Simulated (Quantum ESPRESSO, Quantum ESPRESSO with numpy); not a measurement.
# BP: band edges, effective masses and transport, part 2 of 2

Aim: where do the bands of BP have their extrema, how heavy are electrons and holes, and what Seebeck coefficient follows?

Quantum ESPRESSO 7.5; DFT LDA, scalar-relativistic, plane waves, GBRV ultrasoft pseudopotentials.

So far. Step 5 (Bands along a path): The path shows an indirect gap of 1.20 eV (valence top at Γ, conduction bottom between Γ and X). The least direct gap is 3.37 eV. Step 8 (Effective masses): The refined gap is 1.181 eV, 4 meV under the value on the ground-state mesh, which misses an extremum. The valence top is threefold here, which spin–orbit coupling would split.

**9. Boltzmann transport at constant relaxation time (continued)**

Rigid bands, constant relaxation time; rows that the mesh does not resolve are left out; x, y and z agree. Transport, by row, the first 40 of 48 rows:

| T (K) | doping (cm^-3, + holes) | mu - E_VBM (eV) | S x (uV/K) | sigma/tau x (1/(Ω m s)) | kappa_e/tau x (W/(m K s)) | S² sigma/tau x (W/(m K² s)) | R_H, B along z (cm³/C) | Lorenz number (1e-8 V²/K²) | conductivity mass (m_e) | minority/majority carriers | mean S with tau ~ 1/DOS (uV/K) |
| --- | --- | --- | --- | --- | --- | --- | --- | --- | --- | --- | --- |
| 300 | -1.00e21 | 1.425 | -42.4 | 6.74e19 | 4.82e14 | 1.21e11 | -0.00436 | 2.38 | 0.418 | 2.90e-26 | -22.2 |
| 300 | -3.00e20 | 1.294 | -85.9 | 2.34e19 | 1.52e14 | 1.73e11 | -0.0171 | 2.16 | 0.361 | 1.50e-23 | -52.6 |
| 300 | -1.00e20 | 1.228 | -151.1 | 8.31e18 | 4.96e13 | 1.90e11 | -0.0529 | 1.99 | 0.339 | 5.80e-22 | -108.4 |
| 300 | -3.00e19 | 1.183 | -241.5 | 2.55e18 | 1.44e13 | 1.49e11 | -0.178 | 1.89 | 0.331 | 1.10e-20 | -193.5 |
| 300 | -1.00e19 | 1.15 | -331.9 | 8.57e17 | 4.76e12 | 9.44e10 | -0.534 | 1.85 | 0.329 | 1.20e-19 | -281.7 |
| 300 | -3.00e18 | 1.117 | -434.1 | 2.58e17 | 1.42e12 | 4.86e10 | -1.78 | 1.84 | 0.328 | 1.40e-18 | -383.1 |
| 300 | -1.00e18 | 1.088 | -528.3 | 8.60e16 | 4.73e11 | 2.40e10 | -5.35 | 1.83 | 0.328 | 1.30e-17 | -477.1 |
| 300 | -1.00e17 | 1.028 | -726.5 | 8.60e15 | 4.72e10 | 4.54e9 | -53.5 | 1.83 | 0.328 | 1.30e-15 | -675.2 |
| 300 | 1.00e17 | 0.1427 | 724.3 | 8.23e15 | 5.19e10 | 4.32e9 | 60.7 | 2.1 | 0.343 | 1.30e-15 | 629.7 |
| 300 | 1.00e18 | 0.0829 | 526.3 | 8.23e16 | 5.18e11 | 2.28e10 | 6.06 | 2.1 | 0.342 | 1.30e-17 | 431.9 |
| 300 | 3.00e18 | 0.0539 | 432.6 | 2.47e17 | 1.55e12 | 4.63e10 | 2.02 | 2.09 | 0.342 | 1.40e-18 | 338.6 |
| 300 | 1.00e19 | 0.0207 | 332.2 | 8.27e17 | 5.12e12 | 9.12e10 | 0.601 | 2.07 | 0.341 | 1.20e-19 | 239.9 |
| 300 | 3.00e19 | -0.0129 | 245.6 | 2.48e18 | 1.49e13 | 1.50e11 | 0.197 | 2 | 0.34 | 1.10e-20 | 160.8 |
| 300 | 1.00e20 | -0.0582 | 158.5 | 8.16e18 | 4.67e13 | 2.05e11 | 0.057 | 1.91 | 0.345 | 5.60e-22 | 107.1 |
| 300 | 3.00e20 | -0.1222 | 84.4 | 2.35e19 | 1.45e14 | 1.67e11 | 0.0174 | 2.05 | 0.36 | 1.60e-23 | 67.9 |
| 300 | 1.00e21 | -0.2743 | 36.4 | 7.06e19 | 5.04e14 | 9.35e10 | 0.00453 | 2.38 | 0.399 | 1.30e-26 | 18.6 |
| 600 | -1.00e21 | 1.415 | -85.1 | 6.68e19 | 9.16e14 | 4.84e11 | -0.00421 | 2.28 | 0.422 | 1.20e-13 | -49.7 |
| 600 | -3.00e20 | 1.272 | -151.4 | 2.22e19 | 2.68e14 | 5.09e11 | -0.0164 | 2.02 | 0.381 | 6.20e-12 | -106.1 |
| 600 | -1.00e20 | 1.189 | -232.4 | 7.72e18 | 8.77e13 | 4.17e11 | -0.0509 | 1.89 | 0.365 | 9.40e-11 | -181.7 |
| 600 | -3.00e19 | 1.117 | -330.8 | 2.36e18 | 2.60e13 | 2.58e11 | -0.171 | 1.84 | 0.359 | 1.30e-9 | -277.9 |
| 600 | -1.00e19 | 1.057 | -423.9 | 7.89e17 | 8.65e12 | 1.42e11 | -0.516 | 1.83 | 0.357 | 1.20e-8 | -370.2 |
| 600 | -3.00e18 | 0.9937 | -527.1 | 2.37e17 | 2.59e12 | 6.59e10 | -1.72 | 1.82 | 0.356 | 1.40e-7 | -473.2 |
| 600 | -1.00e18 | 0.9366 | -621.6 | 7.91e16 | 8.64e11 | 3.06e10 | -5.16 | 1.82 | 0.356 | 1.20e-6 | -567.6 |
| 600 | -1.00e17 | 0.8174 | -819.6 | 7.92e15 | 8.98e10 | 5.32e9 | -51.6 | 1.89 | 0.356 | 1.20e-4 | -765.6 |
| 600 | 1.00e17 | 0.3521 | 817.5 | 7.90e15 | 8.48e10 | 5.28e9 | 54.8 | 1.79 | 0.357 | 1.20e-4 | 754.4 |
| 600 | 1.00e18 | 0.2329 | 619.4 | 7.90e16 | 8.14e11 | 3.03e10 | 5.48 | 1.72 | 0.357 | 1.20e-6 | 556.5 |
| 600 | 3.00e18 | 0.1758 | 524.9 | 2.37e17 | 2.44e12 | 6.53e10 | 1.83 | 1.72 | 0.357 | 1.40e-7 | 462.4 |
| 600 | 1.00e19 | 0.1124 | 421.7 | 7.89e17 | 8.13e12 | 1.40e11 | 0.546 | 1.72 | 0.357 | 1.20e-8 | 360.6 |
| 600 | 3.00e19 | 0.0525 | 328.4 | 2.36e18 | 2.44e13 | 2.55e11 | 0.181 | 1.72 | 0.358 | 1.30e-9 | 271.2 |
| 600 | 1.00e20 | -0.0201 | 228.7 | 7.79e18 | 8.20e13 | 4.08e11 | 0.0531 | 1.75 | 0.362 | 9.20e-11 | 182.7 |
| 600 | 3.00e20 | -0.1059 | 143.3 | 2.27e19 | 2.57e14 | 4.67e11 | 0.0168 | 1.89 | 0.372 | 5.90e-12 | 111.4 |
| 600 | 1.00e21 | -0.2664 | 71.6 | 6.97e19 | 9.29e14 | 3.58e11 | 0.00462 | 2.22 | 0.404 | 7.90e-14 | 43.3 |
| 900 | -1.00e21 | 1.397 | -123.4 | 6.62e19 | 1.32e15 | 1.01e12 | -0.00405 | 2.21 | 0.426 | 2.70e-9 | -78.4 |
| 900 | -3.00e20 | 1.237 | -201.3 | 2.12e19 | 3.87e14 | 8.60e11 | -0.0154 | 2.02 | 0.398 | 7.20e-8 | -149 |
| 900 | -1.00e20 | 1.131 | -287.2 | 7.28e18 | 1.27e14 | 6.01e11 | -0.0479 | 1.94 | 0.387 | 8.50e-7 | -232 |
| 900 | -3.00e19 | 1.03 | -387.7 | 2.21e18 | 3.80e13 | 3.32e11 | -0.162 | 1.91 | 0.383 | 1.00e-5 | -331.3 |
| 900 | -1.00e19 | 0.9421 | -481.3 | 7.39e17 | 1.28e13 | 1.71e11 | -0.486 | 1.93 | 0.381 | 9.70e-5 | -424.5 |
| 900 | -3.00e18 | 0.848 | -582.9 | 2.22e17 | 4.47e12 | 7.55e10 | -1.62 | 2.23 | 0.381 | 0.0011 | -525.8 |
| 900 | -1.00e18 | 0.7632 | -661.7 | 7.54e16 | 3.28e12 | 3.30e10 | -4.68 | 4.83 | 0.377 | 0.0096 | -603 |
| 900 | -1.00e17 | 0.6207 | -349.9 | 1.65e16 | 9.39e12 | 2.02e9 | -9.12 | 63.2 | - | 0.38 | -267.8 |

Mean of the diagonal. Seebeck coefficient against p-type doping:

| p-type doping (cm^-3) | 300 K (μV/K) | 600 K (μV/K) | 900 K (μV/K) |
| --- | --- | --- | --- |
| 1.0e17 | 724 | 818 | 354 |
| 1.0e18 | 526 | 619 | 651 |
| 3.0e18 | 433 | 525 | 572 |
| 1.0e19 | 332 | 422 | 470 |
| 3.0e19 | 246 | 328 | 376 |
| 1.0e20 | 158 | 229 | 274 |
| 3.0e20 | 84.4 | 143 | 186 |
| 1.0e21 | 36.4 | 71.6 | 104 |

The density of states has structure finer than the step of the table below, so its rows give means over 0.1 eV, whole bins alone (the curve runs from -1.5 to 2.68 eV). Peaks (eV: height): -1.48: 0.555, -1.26: 0.479, 2.22: 0.507, 2.34: 0.528, 2.50: 0.574, 2.54: 0.61.

Density of states against energy, zero at the valence-band maximum; means over each step:

energy (eV), density of states (states/eV/cell) and a bar:
```
     -1.4      0.504 ###########################
     -1.3      0.446 ########################
     -1.2      0.408 ######################
     -1.1      0.368 ####################
     -1.0      0.334 ##################
     -0.9      0.308 ################
     -0.8      0.271 ##############
     -0.7      0.245 #############
     -0.6      0.219 ############
     -0.5      0.193 ##########
     -0.4      0.169 #########
     -0.3      0.137 #######
     -0.2      0.106 ######
     -0.1      0.084 ####
      0.0      0.010 #
      0.1      0.000 
      0.2      0.000 
      0.3      0.000 
      0.4      0.000 
      0.5      0.000 
      0.6      0.000 
      0.7      0.000 
      0.8      0.000 
      0.9      0.000 
      1.0      0.000 
      1.1      0.000 
      1.2      0.030 ##
      1.3      0.097 #####
      1.4      0.144 ########
      1.5      0.188 ##########
      1.6      0.234 ############
      1.7      0.276 ###############
      1.8      0.311 #################
      1.9      0.345 ##################
      2.0      0.377 ####################
      2.1      0.412 ######################
      2.2      0.446 ########################
      2.3      0.469 #########################
      2.4      0.502 ###########################
      2.5      0.531 ############################
      2.6      0.563 ##############################
```

The hot, lightly doped rows show conduction by both carriers. Its onset is set by the gap, which a semilocal level does not get right.

Settings: bands on 22×22×22 points, 2036 star functions (5 a point), sums on 120×120×120; no shift of the gap.

The thermal density-of-states mass of electrons, 1.3 mₑ, agrees with 1.3 mₑ from the curvature and the valley count.

**10. Results**

| Property | Result |
| --- | --- |
| gap | 1.181 eV, indirect |
| valence-band maximum | Γ |
| conduction-band minimum | Γ–X at 0.83 |
| electron masses (mₑ) | 0.224, 0.224, 1.22 |
| electron valleys | 6 |
| hole masses along [100], from the top branch down (mₑ) | 0.345, 0.256, 0.256 |
| hole masses along [111], from the top branch down (mₑ) | 0.64, 0.64, 0.132 |
| Seebeck coefficient at 300 K, n-type 1e19 cm⁻³ (x, y, z) | -332, -332, -332 µV/K |
| Seebeck coefficient at 300 K, p-type 1e19 cm⁻³ (x, y, z) | 332, 332, 332 µV/K |

What this shows: BP has an indirect gap of 1.18 eV at this level, from Γ to Γ–X at 0.83, with conductivity masses of 0.31 mₑ (from the curvature) for electrons and 0.34 mₑ (thermal average) for holes. The conduction valley is strongly anisotropic: its heaviest mass is 5.4 times its lightest. The valence top is 3-fold degenerate, so holes have several branches whose masses depend on direction. At 1e20 cm⁻³ and 300 K the power factor over τ is about equal for electrons and holes. At low doping and high temperature, carriers excited across this gap cut the Seebeck coefficient and raise the Lorenz number. Between 1e17 and 1e18 cm⁻³ the Seebeck coefficient of holes falls by 198 µV/K, the (k/e) ln 10 = 198 µV/K a decade of a non-degenerate gas. Semilocal functionals usually give gaps that are too small, and light masses that are too light along with them. Without spin–orbit coupling the valence top is threefold; the coupling would split off one band and change the heavy-hole masses.

Wall times in the study that this comes from, which may hold more runs than are used here (Quantum ESPRESSO's pw.x, LDA, BP, 2 atoms, cutoff 40 Ry), all on 4 MPI ranks of Arm Neoverse V2, shared host:

| run | k-mesh | dense mesh | runs | wall time |
| --- | --- | --- | --- | --- |
| SCF | 6×6×6 | – | 1 | 1.2 s |
| SCF | 10×10×10 | – | 1 | 2.3 s |
| states at fixed density | 22×22×22 | 22×22×22 | 1 | 17 s |
| bands at fixed density | – | – | 4 | 1.8 to 5.9 s each |

Each time is that of one step. Some steps read the files of earlier runs, which need not all be listed here.

[Launcher and loader lines and one remark on files are left out of these logs.]

[Logs are printed without paths, hosts, clocks, repeated set-up lines and the standing remarks that a program may print on its own settings, such as how far it seeks lower states.]

[Hosts, paths, dates, database ids (printed as entryN), source tags and the programs' standing remarks are cut or masked in the printed files.]
